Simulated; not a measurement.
# Ba_Sn (0) in a 64-atom cell of BaSnF6 (R-3), part 2 of 2

One charge state (0) of a antisite in BaSnF6 (R-3), run in a cell of 64 host atoms with 1 Sn taken out and 1 Ba put in.

Plane-wave PAW DFT, PBEsol and LDA; relaxation and single points of a defect supercell.

So far: Set-up; Geometry, PBEsol; Relaxing the atoms; Levels and charges at this geometry.

## Step 4: Levels and charges at this geometry (continued)

Electrostatic potential energy in the ac plane at fractional y = 0.750, through the centre, with atoms of Sn and F and Ba within 0.45 Å of it. With pseudopotentials it is smooth inside the atoms' cores, unlike the true potential.

Ten even steps from '_' (-31 eV) to '@' (12 eV), each cell a mean:
```
%%@@@@@@@@@@@@@@@@@@@@@@@@@@@@@@@@@@@@@@@@@@@@@@@@@@##**
--@@@@@@@@@@@@@@@@@@@@##++##@@@@@@@@@@@@@@@@@@@@@@++____
==@@@@@@@@@@%%%%%%%%**..__--@@@@@@@@@@%%%%####%%%%--____
%%@@@@@@%%##++++++**++....++@@@@@@@@%%**==----**##**====
@@@@@@%%##==**%%**==****##@@@@@@@@%%**::______::**%%@@@@
@@@@@@%%++**@@@@@@==**%%@@@@@@@@@@##==________..**%%@@@@
@@@@%%%%++**@@@@##==##@@@@@@@@@@@@##==________::**%%@@@@
@@++--==**==++++==**%%@@@@@@@@##%%%%**::....::++%%@@@@@@
##..__..####****##%%@@@@@@@@--__::##%%**++**##%%@@@@@@@@
%%--::++@@@@%%@@@@@@@@@@@@##______##@@%%%%%%@@@@@@@@@@@@
@@@@%%@@@@@@@@@@@@@@@@@@@@%%--::++@@@@@@@@@@@@@@@@@@@@@@
@@@@@@@@@@@@@@@@@@@@@@@@@@@@@@@@@@@@@@@@@@@@@@@@@@@@@@@@
@@@@@@@@@@@@@@@@@@@@@@@@@@@@@@@@@@@@@@@@@@@@@@@@@@@@@@@@
@@@@@@@@@@@@@@@@@@@@@@%%##@@@@@@@@@@@@@@@@@@@@@@@@##++%%
@@@@@@@@@@%%%%%%%%%%**::..++@@@@@@@@@@%%%%%%%%%%**..__==
@@@@@@@@%%##++++++**++..::**@@@@@@@@%%##++++++**++....**
@@@@@@%%##==**%%**==****##@@@@@@@@%%##==**%%**==**####@@
@@@@@@%%++**@@@@@@==**%%@@@@@@@@@@%%++**@@@@@@==**%%@@@@
@@@@%%%%++**@@@@##==##@@@@@@@@@@@@%%++**@@@@##==##@@@@@@
@@**==++**==++++==**%%@@@@@@@@**--==**==++++==**%%@@@@@@
%%::__::####****##%%@@@@@@@@%%..__..####****##%%@@@@@@@@
@@++--**@@@@%%@@@@@@@@@@@@@@%%--::++@@@@%%@@@@@@@@@@@@@@
@@@@@@@@@@@@@@@@@@@@@@@@@@@@@@@@%%@@@@@@@@@@@@@@@@@@@@@@
@@@@@@@@@@@@@@@@@@@@@@@@@@@@@@@@@@@@@@@@@@@@@@@@@@@@@@@@
```
Columns run along a (9.9 Å; values clipped at the 3rd and 97th percentile), rows up along c (9.9 Å). Atoms in or near the plane, at fractional coordinates: Sn at (0.25, 0.25), F at (0.42, 0.36), F at (0.08, 0.14), Sn at (0.25, 0.75), F at (0.42, 0.86), F at (0.08, 0.64), Sn at (0.75, 0.25), F at (0.92, 0.37), F at (0.58, 0.13), Ba at (0.75, 0.75), F at (0.95, 0.90), F at (0.55, 0.60).

## Step 5: Levels and charges at this geometry, LDA

LDA on the same structure is run to see how far the result rests on the functional, though not on the errors that semilocal functionals share; the sampling changes too, to one point at (¼, ¼, ¼), so differences hold both changes. This run also reports how far each state near the gap is spread, and the spin density at the nuclei.

The sampling is now one point at (¼, ¼, ¼).

q0_M2.lda/input.yaml reads:

```yaml
crystal:
  checkpoint: "../q0_M2.relax_smeared.run"
  host: checkpoint
basis:
  ecutwfc: 420
  xc_grid: 2
hamiltonian:
  xc: lda
kpoints:
  mp_grid: { grid: [1, 1, 1], shift: [0.25, 0.25, 0.25] }
magnetization:
  spin_polarized: true
  initial_magnetization: 2
  spin_locking: { lock_magnetization: hard }
scf:
  occupations: { method: fermi_dirac, width: 0.01 }
  max_iter: 100
output:
  forces: true
  eigenvalues: true
  charged_corrections:
    epsilon: [2.44, 2.44, 2.55]
    static_epsilon: [10.54, 10.54, 10.08]
    defect_position: [0.75, 0.75, 0.75]
  eigenstates: { localisation: true }
  populations: true
  efg: {}
  band_densities: [{ bands: [v1, v1] }, { bands: [c1, c1] }]
  write_density: true
  write_potential: true
  volumetric_format: npy
checkpoint:
  write: "../q0_M2.lda.run"
  compress: false
  write_wavefunctions: false
  write_every: 100000
```

On the command line:

```bash
$ dft run input.yaml --threads 4 --pin off --max-ram 7536MiB --backend cpu --events-out ev --progress --plain --runs-dir out
```

Run time: 86 s. Hardware: 4 threads of Arm Neoverse V2, shared host; peak memory 3.1 GiB.

Under LDA at one point at (¼, ¼, ¼) the largest force component on this structure is 0.15 eV/Å, so it isn't at rest in these settings.

The largest moments in the atoms' spheres: F63 0.25, F62 0.25, F60 0.25, F59 0.25, F64 0.25, F61 0.25 μB.

Contact couplings A = (2/3) μ0 ge μB gN μN ρs / (2S h), for each element's most abundant magnetic isotope:

```csv
atom,isotope,distance from the centre (Å),contact spin density (e/Å³),A (MHz)
Ba58,137Ba,0.00,-0.625,-23.2
F60,19F,2.36,0.0483,15.1
F59,19F,2.36,0.0483,15.1
F62,19F,2.37,0.0483,15.1
F63,19F,2.37,0.0483,15.1
```

Spin density in the ac plane at fractional y = 0.750, through the centre, with atoms of Sn and F and Ba within 0.45 Å of it.

Values in e/Å³, 13 rows by 16 columns, each cell a mean:
```
0.08 0.00 0.00 0.00 0.00 0.00 0.00 0.00 0.00 0.00 0.00 0.00 0.00 0.00 0.01 0.15
0.05 0.00 0.00 0.00 0.00 0.00 0.00 0.00 0.00 0.00 0.00 0.00 0.01 0.00 0.13 0.24
0.00 0.00 0.00 0.00 0.00 0.00 0.00 0.00 0.00 0.00 0.01 0.02 0.04 0.03 0.01 0.01
0.00 0.00 0.00 0.00 0.00 0.00 0.00 0.00 0.00 0.00 0.02 0.04 0.02 0.02 0.00 0.00
0.00 0.00 0.00 0.00 0.00 0.00 0.00 0.01 0.08 0.19 0.01 0.02 0.01 0.00 0.00 0.00
0.00 0.00 0.00 0.00 0.00 0.00 0.00 0.04 0.26 0.08 0.00 0.00 0.00 0.00 0.00 0.00
0.00 0.00 0.00 0.00 0.00 0.00 0.00 0.00 0.01 0.00 0.00 0.00 0.00 0.00 0.00 0.00
0.00 0.00 0.00 0.00 0.00 0.00 0.01 0.01 0.00 0.00 0.00 0.00 0.00 0.00 0.00 0.00
0.00 0.00 0.00 0.00 0.00 0.00 0.00 0.00 0.00 0.00 0.00 0.00 0.00 0.00 0.00 0.00
0.00 0.00 0.00 0.00 0.00 0.00 0.00 0.00 0.00 0.00 0.00 0.00 0.00 0.00 0.00 0.00
0.00 0.00 0.00 0.00 0.00 0.00 0.00 0.00 0.00 0.00 0.00 0.00 0.00 0.00 0.00 0.00
0.00 0.02 0.00 0.00 0.00 0.00 0.00 0.00 0.00 0.00 0.00 0.00 0.00 0.00 0.00 0.00
0.00 0.00 0.00 0.00 0.00 0.00 0.00 0.00 0.00 0.00 0.00 0.00 0.00 0.00 0.00 0.00
```
Columns run along a (9.9 Å), rows up along c (9.9 Å). Atoms in or near the plane, at fractional coordinates: Sn at (0.25, 0.25), F at (0.42, 0.36), F at (0.08, 0.14), Sn at (0.25, 0.75), F at (0.42, 0.86), F at (0.08, 0.64), Sn at (0.75, 0.25), F at (0.92, 0.37), F at (0.58, 0.13), Ba at (0.75, 0.75), F at (0.95, 0.90), F at (0.55, 0.60).

## Step 6: Outcome

```yaml
charge: 0
total_moment: 2.00 μB, locked in the input
energy_over_the_lowest_state_of_this_charge_uncorrected: 0.04 eV
energy_gained_in_the_first_finished_relaxation_of_this_state_as_set_up: 5.97 eV, from the randomly displaced start
largest_displacement_from_the_ideal_sites_pbesol: 0.44 Å
neighbours_of_ba58_pbesol: F 2.37, F 2.37, F 2.37, F 2.37, F 2.37, F 2.37 Å
move_of_ba58_off_its_site: 0.00 Å
states_at_the_filling_edge_pbesol_2x2x2_shifted_mesh: filled in part
largest_moment_in_an_atom_s_sphere_pbesol_2x2x2_shifted_mesh: 0.26 μB on F63; 5 others come within a tenth of that
states_at_the_filling_edge_lda_one_point_at: filled in part
largest_moment_in_an_atom_s_sphere_lda_one_point_at: 0.25 μB on F63; 5 others come within a tenth of that
```

In words: At charge 0 the cell relaxes by 5.97 eV from its start (a figure that depends in part on that start) in its first finished relaxation; after the last one (PBEsol) atoms stand up to 0.44 Å from the ideal sites. place-levels (PBEsol) holds charge 0 at 0 μB (lowest) and 2 μB (0.04 eV over the lowest), and puts (0/−1) at 0.85 eV above the valence top, with a gap of 5.25 eV. Another run of this charge, with another spin or start, lies 0.04 eV lower under PBEsol at a 2×2×2 shifted mesh, a margin that sampling or further relaxation can turn. The energy fell by 5.968 eV from the randomly displaced start; against the sites as typed, F64 ends farthest off, by 0.44 Å, once the mean shift is taken out. Under PBEsol at a 2×2×2 shifted mesh, some levels at the filling edge are filled in part, under a smearing of 0.01 eV. Under LDA at one point at (¼, ¼, ¼), some levels at the filling edge are filled in part, under a smearing of 0.01 eV. Fixed occupations did not converge here, and a width of 0.01 eV did. Keep in mind (PBEsol results): PBEsol makes the gap too small and tends to spread out bound carriers; spin–orbit coupling, which can matter with heavy atoms, is left out.

[Logs are printed without paths, hosts, clocks, repeated set-up lines and the standing remarks that a program may print on its own settings, such as how far it seeks lower states.]

[Hosts, paths, dates, database ids (printed as entryN), source tags and the programs' standing remarks are cut or masked in the printed files.]

[A defect's name tells the site on which it was built; relaxed atoms can leave that site.]

[For some hosts the program warned that the k-mesh of the response run may be too coarse for force constants and the static dielectric constant; such warnings are not shown here.]
